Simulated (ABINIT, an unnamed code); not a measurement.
# HgS (P3_221): changed settings of a GW run in ABINIT

A base run on HgS (P3_221), then changed inputs.

Main program and level: ABINIT 10.8.3; PBE and many-body steps on it, plane waves.

## Step 1: The structure

The structure is trigonal, space group P3_221 (No. 154). The conventional cell has a = 4.431 Å, b = 4.431 Å, c = 9.746 Å, α = 90.00°, β = 90.00°, γ = 120.00°. Hg has 2 S at 2.39 Å nearest. Nearest to S lie 2 Hg at 2.39 Å. Farther neighbours and most contacts between anions are not listed.

The cell and positions are those that the Materials Project relaxed with its own functionals (PBE, PBE+U or r2SCAN), kept fixed. Spin-orbit coupling is left out unless a step names it.

## Step 2: Screening, 3×3×2 mesh, 240 bands, screening to 141.5 eV

This step: ABINIT 10.8.3; RPA screening on PBE, plane waves, norm-conserving pseudopotentials.

The RPA dielectric matrix is built and inverted for each q.

Contents of run.abi:

```
acell 3*1.0 Angstrom
rprim 
  4.430708136521 0.000000000020 0.000000000000
  -2.215354068278 3.837105802972 0.000000000000
  0.000000000000 0.000000000000 9.745591000000
ntypat 2
znucl 80 16
natom 6
typat 1 1 1 2 2 2
xred 
  0.241550000000 -0.000000000000 0.666666666667
  0.758450000000 0.758450000000 -0.000000000000
  0.000000000000 0.241550000000 0.333333333333
  0.543488000000 -0.000000000000 0.166666666667
  0.456512000000 0.456512000000 0.500000000000
  0.000000000000 0.543488000000 0.833333333333
pp_dirpath "pseudos"
pseudos "Hg.upf, S.upf"
ecut 29
ngkpt 3 3 2
nshiftk 1
shiftk 0 0 0
kptopt 1
chksymbreak 0
istwfk *1
occopt 1
irdwfk 1
optdriver 3
nband 240
ecuteps 5.2
inclvkb 2
awtr 1
symchi 1
indata_prefix "in"
outdata_prefix "out"
tmpdata_prefix "tmp"
```

On the command line:

```bash
> OMP_NUM_THREADS=1 mpirun -n 16 abinit run.abi > log
```

What it wrote:

```text
.Version 10.8.3 of ABINIT. v10.8.2 released Aug 2026.

 Symmetries : space group P3_2 2 1 (#154); Bravais hP (primitive hexag.)
[... echo of the input left out ...]
== DATASET  1 ==================================================================
-   mpi_nproc: 16, omp_nthreads: 1 (-1 if OMP is not activated)

--- !DatasetInfo
iteration_state: {dtset: 1, }
dimensions: {natom: 6, nkpt: 6, mband: 240, nsppol: 1, nspinor: 1, nspden: 1, mpw: 8400, }
cutoff_energies: {ecut:  29.0, pawecutdg:  -1.0, }
electrons: {nelect:   7.80000000E+01, charge:   0.00000000E+00, occopt:   1.00000000E+00, tsmear:   1.00000000E-02, }

 SCREENING: Calculation of the susceptibility and dielectric matrices

 Based on a program developped by R.W. Godby, V. Olevano, G. Onida, and L. Reining.
 Incorporated in ABINIT by V. Olevano, G.-M. Rignanese, and M. Torrent.
.Using double precision arithmetic ; gwpc =  8

[... cell and pseudopotentials left out ...]
--------------------------------------------------------------------------------

 ==== K-mesh for the wavefunctions ====
 Number of points in the irreducible wedge :     6
[... list of points left out ...]
 Together with  6 symmetry operations and time-reversal symmetry
 yields    18 points in the full Brillouin Zone.

 ==== Q-mesh for the screening function ====
 Number of points in the irreducible wedge :     6
[... list of points left out ...]
 Together with  6 symmetry operations and time-reversal symmetry
 yields    18 points in the full Brillouin Zone.

 setmesh: FFT mesh size selected  =    27x   27x   72
          total number of points  =        52488

 vcoul_init : cutoff-mode = AUXILIARY_FUNCTION
 q-points for optical limit:   1
     1)      0.000010    0.000020    0.000030

- screening: taking advantage of time-reversal symmetry
- Maximum band index for partially occupied states nbvw = 39
- Remaining bands to be divided among processors   nbcw = 201
- Number of bands treated by each node ~12

 Number of electrons calculated from density =   78.0000; Expected =   78.0000
 average of density, n =  0.069761
 r_s =    1.5070
 omega_plasma =   25.4778 [eV]

 calculating chi0 at frequencies [eV] :
  1    0.000000E+00    0.000000E+00
  2    0.000000E+00    2.547781E+01

--------------------------------------------------------------------------------
  q-point number  1        q = ( 0.000000, 0.000000, 0.000000) [r.l.u.]
--------------------------------------------------------------------------------
[... chi0 elements left out ...]
 For q-point:  0.000010 0.000020 0.000030
  dielectric constant =   6.3112
  dielectric constant without local fields =   7.7809

  Average fulfillment of the sum rule on Im[epsilon] for q-point    1 :     71.22  [%]
[... wings left out ...]
  q-point number  2        q = ( 0.333333, 0.000000, 0.000000) [r.l.u.]
--------------------------------------------------------------------------------
[... chi0 elements left out ...]
  Average fulfillment of the sum rule on Im[epsilon] for q-point    2 :     72.90  [%]

 [... 4 further q-points ...]
```

The job ended after 2.3 min (16 MPI ranks of AMD EPYC 7R43, shared host; peak memory 7.4 GiB; 37 min of CPU time).

This step gave:

- ε∞ with local fields, on this mesh, along the program's q direction: 6.311
- the same without local fields: 7.781
- plasma frequency: 25.48 eV
- plane waves in the screening matrix: 649

Local fields lower ε∞ by 19 %. On a Γ-centred mesh this coarse the value itself is usually too large, while a short band sum pulls it down.

## Step 3: Base

The self-energy is evaluated for the states that the input lists, and the levels follow from it, in one-shot runs by the linearised quasiparticle equation.

This step: G0W0 on PBE, plane waves, norm-conserving pseudopotentials.

run.abi: that of step 2 with these lines changed.

```diff
@@ -27,8 +27,17 @@
 irdwfk 1
-optdriver 3
+optdriver 4
 nband 240
+gwcalctyp 0
+ecutsigx 29
+symsigma 1
+nkptgw 2
+kptgw 
+  0.0000000000 0.0000000000 0.5000000000
+  0.0000000000 0.0000000000 0.0000000000
+bdgw 
+  38 41
+  38 42
 ecuteps 5.2
-inclvkb 2
-awtr 1
-symchi 1
+irdscr 1
+ppmodel 1
 indata_prefix "in"
```

What it wrote:

```text
.Version 10.8.3 of ABINIT. v10.8.2 released Aug 2026.

 Symmetries : space group P3_2 2 1 (#154); Bravais hP (primitive hexag.)
[... echo of the input left out ...]
== DATASET  1 ==================================================================
-   mpi_nproc: 16, omp_nthreads: 1 (-1 if OMP is not activated)

--- !DatasetInfo
iteration_state: {dtset: 1, }
dimensions: {natom: 6, nkpt: 6, mband: 240, nsppol: 1, nspinor: 1, nspden: 1, mpw: 8400, }
cutoff_energies: {ecut:  29.0, pawecutdg:  -1.0, }
electrons: {nelect:   7.80000000E+01, charge:   0.00000000E+00, occopt:   1.00000000E+00, tsmear:   1.00000000E-02, }

 SIGMA: Calculation of the GW corrections

 Based on a program developped by R.W. Godby, V. Olevano, G. Onida, and L. Reining.
 Incorporated in ABINIT by V. Olevano, G.-M. Rignanese, and M. Torrent.
.Using double precision arithmetic ; gwpc =  8

[... cell and pseudopotentials left out ...]
--------------------------------------------------------------------------------

 ==== K-mesh for the wavefunctions ====
 Number of points in the irreducible wedge :     6
[... list of points left out ...]
 Together with  6 symmetry operations and time-reversal symmetry
 yields    18 points in the full Brillouin Zone.

 ==== Q-mesh for screening function ====
 Number of points in the irreducible wedge :     6
[... list of points left out ...]
 Together with  6 symmetry operations and time-reversal symmetry
 yields    18 points in the full Brillouin Zone.

 vcoul_init : cutoff-mode = AUXILIARY_FUNCTION
 q-points for optical limit:   1
     1)      0.000010    0.000020    0.000030
 setmesh: FFT mesh size selected  =    36x   36x   90
          total number of points  =       116640

 Number of electrons calculated from density =   78.0000; Expected =   78.0000
 average of density, n =  0.069761
 r_s =    1.5070
 omega_plasma =   25.4778 [eV]

 === KS Band Gaps ===
  >>>> For spin  1
   Minimum direct gap =   1.7008 [eV], located at k-point      :   0.0000  0.0000  0.0000
   Fundamental gap    =   1.6891 [eV], Top of valence bands at :   0.0000  0.0000  0.5000
                                       Bottom of conduction at :   0.0000  0.0000  0.0000
 SIGMA fundamental parameters:
 PLASMON POLE MODEL  1
 number of plane-waves for SigmaX                 8355
 number of plane-waves for SigmaC and W            649
 number of plane-waves for wavefunctions          8355
 number of bands                                   240
 number of independent spin polarizations            1
 number of spinorial components                      1
 number of k-points in IBZ                           6
 number of q-points in IBZ                           6
 number of symmetry operations                       6
 number of k-points in BZ                           18
 number of q-points in BZ                           18
 number of frequencies for dSigma/dE                 9
 frequency step for dSigma/dE [eV]                0.25
 number of omega for Sigma on real axis              0
 max omega for Sigma on real axis  [eV]           0.00
 zcut for avoiding poles [eV]                     0.10

 EPSILON^-1 parameters (SCR file):
 dimension of the eps^-1 matrix on file            649
 dimension of the eps^-1 matrix used               649
 number of plane-waves for wavefunctions          8355
 number of bands                                   240
 number of q-points in IBZ                           6
 number of frequencies                               2
 number of real frequencies                          1
 number of imag frequencies                          1

 matrix elements of self-energy operator (all in [eV])

 Perturbative Calculation

--- !SelfEnergy_ee
iteration_state: {dtset: 1, }
kpoint     : [   0.000,    0.000,    0.500, ]
spin       : 1
KS_gap     :    2.466
QP_gap     :    3.588
Delta_QP_KS:    1.123
data: !SigmaeeData |
     Band     E0 <VxcDFT>   SigX SigC(E0)      Z dSigC/dE  Sig(E)    E-E0       E
       38   3.615 -14.231 -17.161   2.359   0.780  -0.282 -14.677  -0.445   3.170
       39   3.615 -14.231 -17.161   2.359   0.780  -0.282 -14.677  -0.445   3.170
       40   6.081 -13.892 -10.137  -2.910   0.802  -0.248 -13.215   0.677   6.758
       41   6.081 -13.892 -10.137  -2.910   0.802  -0.248 -13.215   0.677   6.758

--- !SelfEnergy_ee
iteration_state: {dtset: 1, }
kpoint     : [   0.000,    0.000,    0.000, ]
spin       : 1
KS_gap     :    1.701
QP_gap     :    2.772
Delta_QP_KS:    1.071
data: !SigmaeeData |
     Band     E0 <VxcDFT>   SigX SigC(E0)      Z dSigC/dE  Sig(E)    E-E0       E
       38   3.603 -14.146 -17.065   2.351   0.780  -0.282 -14.589  -0.443   3.161
       39   3.603 -14.146 -17.065   2.351   0.780  -0.282 -14.589  -0.443   3.161
       40   5.304 -14.418 -11.225  -2.410   0.802  -0.246 -13.790   0.628   5.933
       41   7.061 -11.670  -7.643  -3.343   0.812  -0.231 -11.114   0.556   7.617
       42   7.061 -11.670  -7.643  -3.343   0.812  -0.231 -11.114   0.556   7.617

== END DATASET(S) ==============================================================
================================================================================

 -outvars: echo values of variables after computation  --------
           etotal      0.0000000000E+00
            nband         240
             nkpt           6
          spgroup         154
 [... the other variables as echoed above ...]

 Calculation completed.
```

Elapsed: 28 s, on 16 MPI ranks; peak memory 5.5 GiB; 7.3 min of CPU time.

Numbers from this step:

| Quantity | Value |
| --- | --- |
| G0W0 gap on the points computed | 2.763 eV |
| starting gap on the mesh | 1.689 eV |
| k of the valence top | 0, 0, 0.5 |
| k of the conduction bottom | 0, 0, 0 |
| Z at the valence top | 0.78 |
| Z at the conduction bottom | 0.802 |
| least direct G0W0 gap on the computed points | 2.772 eV |

The gap on the mesh goes from 1.69 eV to 2.76 eV, a correction of +1.07 eV.

## Step 4: Broadening of the poles

run.abi: that of step 3 with these lines changed.

```diff
@@ -42,2 +42,3 @@
 ppmodel 1
+zcut 0.01 eV
 indata_prefix "in"
```

What it wrote:

```text
.Version 10.8.3 of ABINIT. v10.8.2 released Aug 2026.

 Symmetries : space group P3_2 2 1 (#154); Bravais hP (primitive hexag.)
[... echo of the input left out ...]
== DATASET  1 ==================================================================
-   mpi_nproc: 16, omp_nthreads: 1 (-1 if OMP is not activated)

--- !DatasetInfo
iteration_state: {dtset: 1, }
dimensions: {natom: 6, nkpt: 6, mband: 240, nsppol: 1, nspinor: 1, nspden: 1, mpw: 8400, }
cutoff_energies: {ecut:  29.0, pawecutdg:  -1.0, }
electrons: {nelect:   7.80000000E+01, charge:   0.00000000E+00, occopt:   1.00000000E+00, tsmear:   1.00000000E-02, }

 SIGMA: Calculation of the GW corrections

 Based on a program developped by R.W. Godby, V. Olevano, G. Onida, and L. Reining.
 Incorporated in ABINIT by V. Olevano, G.-M. Rignanese, and M. Torrent.
.Using double precision arithmetic ; gwpc =  8

[... cell and pseudopotentials left out ...]
--------------------------------------------------------------------------------

 ==== K-mesh for the wavefunctions ====
 Number of points in the irreducible wedge :     6
[... list of points left out ...]
 Together with  6 symmetry operations and time-reversal symmetry
 yields    18 points in the full Brillouin Zone.

 ==== Q-mesh for screening function ====
 Number of points in the irreducible wedge :     6
[... list of points left out ...]
 Together with  6 symmetry operations and time-reversal symmetry
 yields    18 points in the full Brillouin Zone.

 vcoul_init : cutoff-mode = AUXILIARY_FUNCTION
 q-points for optical limit:   1
     1)      0.000010    0.000020    0.000030
 setmesh: FFT mesh size selected  =    36x   36x   90
          total number of points  =       116640

 Number of electrons calculated from density =   78.0000; Expected =   78.0000
[...]
number of omega for Sigma on real axis              0
 max omega for Sigma on real axis  [eV]           0.00
 zcut for avoiding poles [eV]                     0.01

 EPSILON^-1 parameters (SCR file):
 dimension of the eps^-1 matrix on file            649
 dimension of the eps^-1 matrix used               649
 number of plane-waves for wavefunctions          8355
 number of bands                                   240
 number of q-points in IBZ                           6
 number of frequencies                               2
 number of real frequencies                          1
 number of imag frequencies                          1

 matrix elements of self-energy operator (all in [eV])

 Perturbative Calculation

--- !SelfEnergy_ee
iteration_state: {dtset: 1, }
kpoint     : [   0.000,    0.000,    0.500, ]
spin       : 1
KS_gap     :    2.466
QP_gap     :    3.589
Delta_QP_KS:    1.123
data: !SigmaeeData |
     Band     E0 <VxcDFT>   SigX SigC(E0)      Z dSigC/dE  Sig(E)    E-E0       E
       38   3.615 -14.231 -17.161   2.359   0.780  -0.281 -14.677  -0.445   3.170
       39   3.615 -14.231 -17.161   2.359   0.780  -0.281 -14.677  -0.445   3.170
       40   6.081 -13.892 -10.137  -2.910   0.802  -0.248 -13.215   0.677   6.758
[...]
--- !SelfEnergy_ee
iteration_state: {dtset: 1, }
kpoint     : [   0.000,    0.000,    0.000, ]
spin       : 1
KS_gap     :    1.701
QP_gap     :    2.772
Delta_QP_KS:    1.071
data: !SigmaeeData |
     Band     E0 <VxcDFT>   SigX SigC(E0)      Z dSigC/dE  Sig(E)    E-E0       E
[...]
41   7.061 -11.670  -7.643  -3.343   0.812  -0.231 -11.114   0.556   7.617
       42   7.061 -11.670  -7.643  -3.343   0.812  -0.231 -11.114   0.556   7.617

== END DATASET(S) ==============================================================
================================================================================

 -outvars: echo values of variables after computation  --------
           etotal      0.0000000000E+00
            nband         240
             nkpt           6
          spgroup         154
 [... the other variables as echoed above ...]

 Calculation completed.
```

The job ended after 27 s (16 MPI ranks; peak memory 5.5 GiB; 7.1 min of CPU time).

This step gave:

```
G0W0 gap on the points computed              : 2.763 eV
starting gap on the mesh                     : 1.689 eV
k of the valence top                         : 0, 0, 0.5
k of the conduction bottom                   : 0, 0, 0
Z at the valence top                         : 0.78
Z at the conduction bottom                   : 0.802
least direct G0W0 gap on the computed points : 2.772 eV
```

Against G0W0 in ABINIT (3×3×2 mesh, 240 bands, screening to 141.5 eV, Godby-Needs plasmon pole), the gap moves by +0.000 eV.

## Step 5: Unknown plasmon-pole model

run.abi: that of step 4 with these lines changed.

```diff
@@ -41,4 +41,3 @@
 irdscr 1
-ppmodel 1
-zcut 0.01 eV
+ppmodel 7
 indata_prefix "in"
```

What it wrote:

```text
.Version 10.8.3 of ABINIT. v10.8.2 released Aug 2026.

 Symmetries : space group P3_2 2 1 (#154); Bravais hP (primitive hexag.)
================================================================================
 Values of the parameters that define the memory need of the present run
     intxc =       0    ionmov =       0      iscf =       7    lmnmax =       7
     lnmax =       7     mgfft =      90  mpssoang =       4    mqgrid =    4465
     natom =       6  nloc_mem =       1    nspden =       1   nspinor =       1
    nsppol =       1      nsym =       6    n1xccc =    2501    ntypat =       2
    occopt =       1   xclevel =       2
-    mband =         240        mffmem =           1         mkmem =           1
       mpw =        8400          nfft =      182250          nkpt =           6
================================================================================
  Rough estimation (10% accuracy) of disk space for files :
================================================================================

--------------------------------------------------------------------------------
------------- Echo of variables that govern the present computation ------------
--------------------------------------------------------------------------------
 -outvars: echo values of preprocessed input variables --------
            acell      1.8897261259E+00  1.8897261259E+00  1.8897261259E+00 Bohr

             bdgw          38      41      38      42
      chksymbreak           0
             ecut      2.90000000E+01 Hartree
          ecuteps      5.20000000E+00 Hartree
         ecutsigx      2.90000000E+01 Hartree
          ecutwfn      2.90000000E+01 Hartree
-          fftalg         312
           irdscr           1
           irdwfk           1

[...]
--- l  ekb(1:nproj) -->
[...]
3    0.937191
 pspatm: atomic psp has been read  and splines computed

- S Generated using ONCVPSP code by D. R. Hamann
- 16.00000   6.00000  171031                  znucl, zion, pspdat
12 -101130 2 -1 1146                          pspcod,pspxc,lmax,lloc,mmax
     nproj     2     2     2     0
  pspatm : epsatm=    9.01821529
         --- l  ekb(1:nproj) -->
[...]
1    3.227080    0.887329
             2   -3.547662   -0.986524
 pspatm: atomic psp has been read  and splines computed

   9.24134713E+03                                ecore*ucvol(ha*bohr**3)
--------------------------------------------------------------------------------

 ==== K-mesh for the wavefunctions ====
 Number of points in the irreducible wedge :     6
 Reduced coordinates and weights :

     1)     0.00000000E+00  0.00000000E+00  0.00000000E+00       0.05556
     2)     3.33333333E-01  0.00000000E+00  0.00000000E+00       0.33333
     3)     3.33333333E-01  3.33333333E-01  0.00000000E+00       0.11111
[...]
Together with  6 symmetry operations and time-reversal symmetry
 yields    18 points in the full Brillouin Zone.

 ==== Q-mesh for screening function ====
 Number of points in the irreducible wedge :     6
 Reduced coordinates and weights :

[...]
5)     3.33333333E-01  0.00000000E+00  5.00000000E-01       0.33333
     6)     3.33333333E-01  3.33333333E-01  5.00000000E-01       0.11111

 Together with  6 symmetry operations and time-reversal symmetry
 yields    18 points in the full Brillouin Zone.

 vcoul_init : cutoff-mode = AUXILIARY_FUNCTION
 q-points for optical limit:   1
     1)      0.000010    0.000020    0.000030
 setmesh: FFT mesh size selected  =    36x   36x   90
          total number of points  =       116640

 Number of electrons calculated from density =   78.0000; Expected =   78.0000
 average of density, n =  0.069761
 r_s =    1.5070
 omega_plasma =   25.4778 [eV]

--- !BUG
message: |
    Wrong ppm%model: 7

--- !BUG
message: |
    Wrong ppm%model: 7

--- from the log ---
Wrong ppm%model: 7
```

It took 5.2 s on 16 MPI ranks; peak memory 0.8 GiB.

The run stopped with an error after 5.2 s.

The program's words: Wrong ppm%model: 7

The fault put into this input: unknown plasmon-pole model.

## Step 6: The runs together

Times are wall times on 16 MPI ranks of AMD EPYC 7R43, shared host, good to a factor of about two. A run's time includes the screening step that it read.

```csv
run,mesh,bands,screening cutoff (eV),DFT gap (eV),gap on the mesh (eV),direct (eV),ε∞ used,time
base,3×3×2,240,141.5,1.689,2.763,2.772,6.31,2.8 min
broadening of the poles,3×3×2,240,141.5,1.689,2.763,2.772,6.31,2.8 min
```

## Step 7: What came out

| Property | Result |
| --- | --- |
| base | 2.763 eV |
| broadening of the poles | 2.763 eV |
| known limits | not at the basis limit; no spin-orbit coupling; coarse k mesh |

**Reading.** Broadening of the poles: no change against base (keys changed: zcut). Bands and cutoff are finite, so the gap is not at the basis limit. The miss can reach some tenths of an eV and take either sign; the mesh is an error of its own. In the G0W0 runs levels were corrected at 2 k points alone, so a gap called «on the mesh» is the least over those, and an edge elsewhere would be missed. The 3×3×2 mesh is coarse for this cell, which bears on the long-range parts of exchange and screening. The many-body steps are scalar-relativistic: spin-orbit coupling is not in them.

[Paths, hosts, dates, memory and timing lines, banners, echoed tables and standing remarks are left out of the program output.]

[Logs are printed without paths, hosts, clocks, repeated set-up lines and the standing remarks that a program may print on its own settings, such as how far it seeks lower states.]

[Runs of the session that timed out or met a known fault of the program may be left out.]

[Hosts, paths, dates, database ids (printed as entryN), source tags and the programs' standing remarks are cut or masked in the printed files.]

[G0W0 gaps are taken among the corrected bands and points alone; a level outside them can change the order at an edge.]

[Where the unnamed code stands beside ABINIT at settings called matched, ABINIT's density can come from a denser mesh and the files from another edition; pairs whose starting gaps differed by over 0.03 eV were left out, so agreement reads better than it is.]
